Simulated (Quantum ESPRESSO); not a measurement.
# CaSe (Fm-3m): a volume series of phonon spectra, part 3 of 8

Aim: how the vibrations of CaSe shift with volume, and the expansion that follows.

What experiment has found for this phase:
- heat capacity C_P per formula unit 48.1 J/mol/K near room temperature (given in “High-Throughput Prediction of Finite-Temperature Properties using the Quasi-Harmonic Approximation”, 2016, arXiv:1603.06924)

Quantum ESPRESSO 7.5; DFT LDA, scalar-relativistic, plane waves, GBRV ultrasoft pseudopotentials.

So far. Step 2 (A first coarse run): The start is under -3.1 GPa at this level and looks like an insulator or semiconductor on this mesh. Step 3 (Relaxation): After the last step pw.x solved the final cell once more on a basis chosen for it, which moves the energy without moving the atoms.

The database entry behind the starting cell differs from later determinations by our own check (0.1 to 0.3 % short, probably kX units), so it need not match the best structure at ambient conditions.

### Step 4. Self-consistent run

A tight ground state at this cell gives the energy of this member; its pressure is the stress at this cutoff, which can carry an offset from the finite basis.

scf.in reads:

```
 &control
    calculation='scf',
    prefix='x',
    outdir='./tmp',
    pseudo_dir='./pseudo',
    tprnfor=.true.,
    tstress=.true.,
 /
 &system
    ibrav=0,
    nat=2,
    ntyp=2,
    ecutwfc=40.0,
    ecutrho=240.0,
    occupations='fixed',
    nbnd=10,
 /
 &electrons
    conv_thr=1.0d-12,
    mixing_beta=0.7,
    electron_maxstep=100,
 /
ATOMIC_SPECIES
 Ca     40.0780  Ca.upf
 Se     78.9710  Se.upf
CELL_PARAMETERS angstrom
     0.000000000    2.895907020    2.895907020
     2.895907020    0.000000000    2.895907020
     2.895907020    2.895907020    0.000000000
ATOMIC_POSITIONS crystal
 Ca     0.000000000   0.000000000   0.000000000
 Se     0.500000000   0.500000000   0.500000000
K_POINTS automatic
 6 6 6 0 0 0
```

Command:

```sh
OMP_NUM_THREADS=1 mpirun -n 8 pw.x -nk 8 -in scf.in > scf.out
```

The program printed:

```text
[banner, memory and clock lines left out]
Program PWSCF v.7.5

     Message from routine setup:
     using ibrav=0 with symmetry is DISCOURAGED, use correct ibrav instead

     G-vector sticks info

     bravais-lattice index     =            0
     lattice parameter (alat)  =       7.7392  a.u.
     unit-cell volume          =     327.7785 (a.u.)^3
     number of atoms/cell      =            2
     number of atomic types    =            2
     number of electrons       =        16.00
     number of Kohn-Sham states=           10
     kinetic-energy cutoff     =      40.0000  Ry
     charge density cutoff     =     240.0000  Ry
     scf convergence threshold =      1.0E-12
     mixing beta               =       0.7000
     number of iterations used =            8  plain     mixing
     Exchange-correlation= SLA  PZ   NOGX NOGC
                           (   1   1   0   0   0   0   0)

     celldm(1)=   7.739243  celldm(2)=   0.000000  celldm(3)=   0.000000
     celldm(4)=   0.000000  celldm(5)=   0.000000  celldm(6)=   0.000000

     crystal axes: (cart. coord. in units of alat)
               a(1) = (   0.000000   0.707107   0.707107 )
               a(2) = (   0.707107   0.000000   0.707107 )
               a(3) = (   0.707107   0.707107   0.000000 )

     reciprocal axes: (cart. coord. in units 2 pi/alat)
               b(1) = ( -0.707107  0.707107  0.707107 )
               b(2) = (  0.707107 -0.707107  0.707107 )
               b(3) = (  0.707107  0.707107 -0.707107 )

     PseudoPot. # 1 for Ca read from file:
     ./pseudo/Ca.upf
     Pseudo is Ultrasoft + core correction, Zval = 10.0
     Using radial grid of  845 points,  6 beta functions with:
                l(1) =   0
                l(2) =   0
                l(3) =   1
                l(4) =   1
                l(5) =   2
                l(6) =   2
     Q(r) pseudized with  8 coefficients,  rinner =    1.500   1.500   1.500
                                                       1.500   1.500

     PseudoPot. # 2 for Se read from file:
     ./pseudo/Se.upf
     Pseudo is Ultrasoft + core correction, Zval =  6.0
     Using radial grid of  877 points,  6 beta functions with:
                l(1) =   0
                l(2) =   0
                l(3) =   1
                l(4) =   1
                l(5) =   2
                l(6) =   2
     Q(r) pseudized with  8 coefficients,  rinner =    1.300   1.300   1.300
                                                       1.300   1.300

     atomic species   valence    mass     pseudopotential
     Ca               10.00    40.07800     Ca( 1.00)
     Se                6.00    78.97100     Se( 1.00)

     48 Sym. Ops., with inversion, found

   Cartesian axes

     site n.     atom                  positions (alat units)
         1        Ca     tau(   1) = (   0.0000000   0.0000000   0.0000000  )
         2        Se     tau(   2) = (   0.7071068   0.7071068   0.7071068  )

     number of k points=    16
                       cart. coord. in units 2pi/alat
        k(    1) = (   0.0000000   0.0000000   0.0000000), wk =   0.0092593
        k(    2) = (   0.1178511   0.1178511  -0.1178511), wk =   0.0740741
        k(    3) = (   0.2357023   0.2357023  -0.2357023), wk =   0.0740741
        k(    4) = (  -0.3535534  -0.3535534   0.3535534), wk =   0.0370370
        k(    5) = (   0.2357023   0.0000000  -0.0000000), wk =   0.0555556
        k(    6) = (   0.3535534   0.1178511  -0.1178511), wk =   0.2222222
        k(    7) = (  -0.2357023  -0.4714045   0.4714045), wk =   0.2222222
        k(    8) = (  -0.1178511  -0.3535534   0.3535534), wk =   0.2222222
        k(    9) = (   0.0000000  -0.2357023   0.2357023), wk =   0.1111111
        k(   10) = (   0.4714045   0.0000000  -0.0000000), wk =   0.0555556
        k(   11) = (  -0.1178511  -0.5892557   0.5892557), wk =   0.2222222
        k(   12) = (  -0.0000000  -0.4714045   0.4714045), wk =   0.1111111
        k(   13) = (  -0.7071068   0.0000000   0.0000000), wk =   0.0277778
        k(   14) = (  -0.2357023  -0.4714045   0.7071068), wk =   0.2222222
        k(   15) = (  -0.1178511  -0.3535534   0.5892557), wk =   0.2222222
        k(   16) = (  -0.7071068   0.2357023   0.0000000), wk =   0.1111111

     Dense  grid:    20539 G-vectors     FFT dimensions: (  40,  40,  40)

     Smooth grid:    11191 G-vectors     FFT dimensions: (  32,  32,  32)

     Initial potential from superposition of free atoms

     starting charge      15.9952, renormalised to      16.0000
     Starting wfcs are   14 randomized atomic wfcs

     per-process dynamical memory:    25.5 Mb

     Self-consistent Calculation

     iteration #  1     ecut=    40.00 Ry     beta= 0.70
     Davidson diagonalization with overlap
     ethr =  1.00E-02,  avg # of iterations =  2.0

     Threshold (ethr) on eigenvalues was too large:
     Diagonalizing with lowered threshold

     Davidson diagonalization with overlap
     ethr =  2.73E-04,  avg # of iterations =  2.2

     total energy              =    -118.39611376 Ry
     estimated scf accuracy    <       0.03949005 Ry

     iteration #  2     ecut=    40.00 Ry     beta= 0.70
     Davidson diagonalization with overlap
     ethr =  2.47E-04,  avg # of iterations =  2.3

     total energy              =    -118.40447375 Ry
     estimated scf accuracy    <       0.00795243 Ry

     iteration #  3     ecut=    40.00 Ry     beta= 0.70
     Davidson diagonalization with overlap
     ethr =  4.97E-05,  avg # of iterations =  3.1

     total energy              =    -118.40626164 Ry
     estimated scf accuracy    <       0.00023712 Ry

     iteration #  4     ecut=    40.00 Ry     beta= 0.70
     Davidson diagonalization with overlap
     ethr =  1.48E-06,  avg # of iterations =  6.8

     total energy              =    -118.40628550 Ry
     estimated scf accuracy    <       0.00002956 Ry

     iteration #  5     ecut=    40.00 Ry     beta= 0.70
     Davidson diagonalization with overlap
     ethr =  1.85E-07,  avg # of iterations =  4.6

     total energy              =    -118.40629480 Ry
     estimated scf accuracy    <       0.00000049 Ry

     iteration #  6     ecut=    40.00 Ry     beta= 0.70
     Davidson diagonalization with overlap
     ethr =  3.09E-09,  avg # of iterations =  7.9

     total energy              =    -118.40629709 Ry
     estimated scf accuracy    <       0.00000036 Ry

     iteration #  7     ecut=    40.00 Ry     beta= 0.70
     Davidson diagonalization with overlap
     ethr =  2.27E-09,  avg # of iterations =  1.6

     total energy              =    -118.40629705 Ry
     estimated scf accuracy    <       0.00000010 Ry

     iteration #  8     ecut=    40.00 Ry     beta= 0.70
     Davidson diagonalization with overlap
     ethr =  5.99E-10,  avg # of iterations =  3.1

     total energy              =    -118.40629710 Ry
     estimated scf accuracy    <       0.00000001 Ry

     iteration #  9     ecut=    40.00 Ry     beta= 0.70
     Davidson diagonalization with overlap
     ethr =  8.87E-11,  avg # of iterations =  3.7

     total energy              =    -118.40629710 Ry
     estimated scf accuracy    <          2.5E-09 Ry

     iteration # 10     ecut=    40.00 Ry     beta= 0.70
     Davidson diagonalization with overlap
     ethr =  1.53E-11,  avg # of iterations =  3.6

     total energy              =    -118.40629710 Ry
     estimated scf accuracy    <          3.4E-10 Ry

     iteration # 11     ecut=    40.00 Ry     beta= 0.70
     Davidson diagonalization with overlap
     ethr =  2.12E-12,  avg # of iterations =  4.2

     total energy              =    -118.40629710 Ry
     estimated scf accuracy    <          5.9E-12 Ry

     iteration # 12     ecut=    40.00 Ry     beta= 0.70
     Davidson diagonalization with overlap
     ethr =  1.00E-13,  avg # of iterations =  5.3

     total energy              =    -118.40629710 Ry
     estimated scf accuracy    <          1.1E-12 Ry

     iteration # 13     ecut=    40.00 Ry     beta= 0.70
     Davidson diagonalization with overlap
     ethr =  1.00E-13,  avg # of iterations =  1.0

     End of self-consistent calculation

          k = 0.0000 0.0000 0.0000 (  1411 PWs)   bands (ev):

   -32.7449 -13.9911 -13.9911 -13.9911  -5.6543   6.4402   6.4402   6.4402
     9.8759   9.9569

          k = 0.1179 0.1179-0.1179 (  1399 PWs)   bands (ev):

   -32.7423 -14.0333 -13.9937 -13.9937  -5.4645   5.1378   5.9845   5.9845
     9.9402  10.3479

          k = 0.2357 0.2357-0.2357 (  1411 PWs)   bands (ev):

   -32.7371 -14.1153 -13.9988 -13.9988  -5.0515   3.5090   5.3327   5.3327
    10.2756  11.2469

          k =-0.3536-0.3536 0.3536 (  1404 PWs)   bands (ev):

   -32.7345 -14.1551 -14.0014 -14.0014  -4.8226   2.8498   5.0746   5.0746
    10.9084  11.9344

          k = 0.2357 0.0000-0.0000 (  1391 PWs)   bands (ev):

   -32.7414 -14.0290 -14.0025 -14.0025  -5.4238   4.8547   6.0301   6.0301
     9.3606  10.5639

          k = 0.3536 0.1179-0.1179 (  1400 PWs)   bands (ev):

   -32.7371 -14.0861 -14.0108 -14.0093  -5.1358   3.8845   5.3316   5.5649
     9.4847  11.3000

          k =-0.2357-0.4714 0.4714 (  1411 PWs)   bands (ev):

   -32.7337 -14.1323 -14.0214 -14.0103  -4.8699   3.2138   4.8006   5.1578
    10.3625  11.9425

          k =-0.1179-0.3536 0.3536 (  1407 PWs)   bands (ev):

   -32.7345 -14.1220 -14.0280 -14.0016  -4.9160   3.3360   4.8920   5.1289
    10.8349  11.3694

          k = 0.0000-0.2357 0.2357 (  1380 PWs)   bands (ev):

   -32.7388 -14.0718 -14.0153 -13.9932  -5.2218   4.1888   5.4954   5.5037
    10.4582  10.5690

          k = 0.4714 0.0000-0.0000 (  1379 PWs)   bands (ev):

   -32.7345 -14.0863 -14.0254 -14.0254  -5.0902   3.7673   5.5747   5.5747
     8.4912  11.2430

          k =-0.1179-0.5893 0.5893 (  1386 PWs)   bands (ev):

   -32.7320 -14.1004 -14.0467 -14.0281  -4.9612   3.7473   4.8282   5.3384
     8.9518  11.8811

          k =-0.0000-0.4714 0.4714 (  1420 PWs)   bands (ev):

   -32.7320 -14.0935 -14.0730 -14.0162  -4.8714   3.7802   4.2063   5.1270
    10.2566  11.9106

          k =-0.7071 0.0000 0.0000 (  1388 PWs)   bands (ev):

   -32.7311 -14.1064 -14.0369 -14.0369  -5.0056   3.7317   5.4374   5.4374
     8.1453  11.4779

          k =-0.2357-0.4714 0.7071 (  1392 PWs)   bands (ev):

   -32.7337 -14.1006 -14.0412 -14.0155  -4.9607   3.6430   4.9098   5.1142
     9.8401  11.5247

          k =-0.1179-0.3536 0.5893 (  1404 PWs)   bands (ev):

   -32.7320 -14.1037 -14.0542 -14.0248  -4.8714   3.6829   4.4538   4.9543
    10.7902  10.8633

          k =-0.7071 0.2357 0.0000 (  1404 PWs)   bands (ev):

   -32.7311 -14.0889 -14.0542 -14.0449  -4.9180   3.9740   4.7131   4.7735
     9.5743  11.6488

     highest occupied, lowest unoccupied level (ev):     6.4402    8.1453

!    total energy              =    -118.40629710 Ry
     estimated scf accuracy    <          3.1E-13 Ry

     The total energy is the sum of the following terms:
     one-electron contribution =     -27.08437255 Ry
     hartree contribution      =      18.79973679 Ry
     xc contribution           =     -41.20314467 Ry
     ewald contribution        =     -68.91851667 Ry

     convergence has been achieved in  13 iterations

     Forces acting on atoms (cartesian axes, Ry/au):

     atom    1 type  1   force =    -0.00000000   -0.00000000   -0.00000000
     atom    2 type  2   force =     0.00000000    0.00000000    0.00000000

     Total force =     0.000000     Total SCF correction =     0.000000

     Computing stress (Cartesian axis) and pressure

          total   stress  (Ry/bohr**3)                   (kbar)     P=       -0.05
  -0.00000031  -0.00000000  -0.00000000           -0.05       -0.00       -0.00
  -0.00000000  -0.00000031  -0.00000000           -0.00       -0.05       -0.00
  -0.00000000  -0.00000000  -0.00000031           -0.00       -0.00       -0.05

     XML data file, charge density, pseudopotentials, collected wavefunctions
```

Elapsed: 2.4 s, on 8 MPI ranks of Arm Neoverse V1, shared host.

On a basis chosen for the relaxed cell the pressure is -0.005 GPa, small enough for phonons.

[end of part 3 of 8]

[Logs are printed without paths, hosts, clocks, repeated set-up lines and the standing remarks that a program may print on its own settings, such as how far it seeks lower states.]

[Hosts, paths, dates, database ids (printed as entryN), source tags and the programs' standing remarks are cut or masked in the printed files.]

[A step with changed settings may run another functional than the one named; its input shows which.]

[Of the runs on displaced cells, only some may be shown.]
